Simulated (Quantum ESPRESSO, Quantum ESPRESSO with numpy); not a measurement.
# BAs: electron mobility, acoustic against temperature, fitted and tested on a withheld row

System: BAs, 1 B and 1 As in the cell, space group F-43m. Cell as run: a = 3.378, b = 3.378, c = 3.378 Å, angles 60.0, 60.0, 60.0°, 2 atoms. From the study “BAs: polar coupling, polarons and model mobilities”.

Method: DFT LDA, scalar-relativistic, plane waves, PseudoDojo norm-conserving pseudopotentials (Quantum ESPRESSO 7.5). Settings shared by all rows: cutoff 80 Ry, fixed occupations. The relaxation-time mobilities include in-scattering, computed again from the inputs after a first pass without it. Two models stand side by side: the polaron model dresses the carrier and counts polar modes alone, while the relaxation-time model keeps the bare mass and adds acoustic and impurity scattering, so their mobilities need not agree. Hellwarth's formula also reads low where kT is well under the phonon energy, by about 3kT/2ħω. These are closed-form models on parabolic, isotropic bands, good for trends.

Models at n = N_ionised = 1e16 cm^-3; no intervalley or optical deformation scattering.

Computed values, one withheld:

```csv
temperature (K),"electron mobility, acoustic (cm²/Vs)"
100,21300
150,11600
200,7540
300,4100
400,2670
500,?
700,1150
```

Fit the rows given and predict the electron mobility, acoustic at temperature = 500 K.

**Law.** Phonon-limited mobilities often follow a power of the temperature over a limited range, a straight line of ln μ against ln T. Only rows from 200 K up are used. In symbols, ln μ = c0 + c1 ln T, with electron mobility, acoustic in cm²/Vs.

**Fit.** Least squares on 4 rows: the means are 5.88617 for ln T and 8.046 for ln μ; the sums about the means are Sxx = 0.832076 and Sxy = -1.24862. So c1 = Sxy/Sxx = -1.5006 and c0 = 8.046 − c1 × 5.88617 = 16.879.

| temperature (K) | ln T | ln μ | computed | fit | computed − fit |
| --- | --- | --- | --- | --- | --- |
| 200 | 5.2983 | 8.9280 | 7540 | 7543.0 | -3.0 |
| 300 | 5.7038 | 8.3187 | 4100 | 4104.7 | -4.7 |
| 400 | 5.9915 | 7.8898 | 2670 | 2665.5 | 4.5 |
| 700 | 6.5511 | 7.0475 | 1150 | 1151.0 | -1.0 |

The exponent is c1 = -1.5, so μ goes as T^-1.5 over this range. This recovers the T^(−3/2) law that the deformation-potential formula has built in.

**Prediction.** At temperature = 500 K, ln T = 6.2146, the fit gives ln μ = 7.5534, so the law predicts 1907.2 cm²/Vs. The computed value is 1910 cm²/Vs, 2.8 above the prediction (0.1 % of it). The row lies between fitted rows, so this is an interpolation.

Measured cost of this study's runs, whether or not they are used above (LDA, BAs, 2 atoms, cutoff 80 Ry), on shared hosts:

| program | run | k-mesh | dense mesh | hardware | runs | wall time |
| --- | --- | --- | --- | --- | --- | --- |
| Quantum ESPRESSO's pw.x | SCF | 6×6×6 | – | 8 MPI ranks of Arm Neoverse V1 | 1 | 1.8 s |
| Quantum ESPRESSO's pw.x | SCF | 10×10×10 | – | 8 MPI ranks of Arm Neoverse V1 | 1 | 4.4 s |
| Quantum ESPRESSO's pw.x | states at fixed density | 24×24×24 | 24×24×24 | 8 MPI ranks of Arm Neoverse V1 | 1 | 20 s |
| Quantum ESPRESSO's pw.x | bands at fixed density | – | – | 8 MPI ranks of Arm Neoverse V1 | 9 | 1.1 to 7.4 s each |
| Quantum ESPRESSO's pw.x | SCF | 8×8×8 | – | 8 MPI ranks of Arm Neoverse V1 | 4 | 2.6 to 4.8 s each |
| Quantum ESPRESSO's pw.x | relaxation of atoms | 8×8×8 | – | 8 MPI ranks of Arm Neoverse V1 | 2 | 11 to 13 s each |
| Quantum ESPRESSO's ph.x | phonons by linear response | 10×10×10 | – | 8 MPI ranks of Arm Neoverse V1 | 1 | 70 s |
| Quantum ESPRESSO's dynmat.x | zone-centre modes, IR and Raman | 10×10×10 | – | 1 thread of Arm Neoverse V1 | 2 | 0.45 s each |

Each time is that of one step. Some steps read the files of earlier runs, which need not all be listed here.

[Launcher and loader lines and one remark on files are left out of these logs.]

[Logs are printed without paths, hosts, clocks, repeated set-up lines and the standing remarks that a program may print on its own settings, such as how far it seeks lower states.]

[Hosts, paths, dates, database ids (printed as entryN), source tags and the programs' standing remarks are cut or masked in the printed files.]
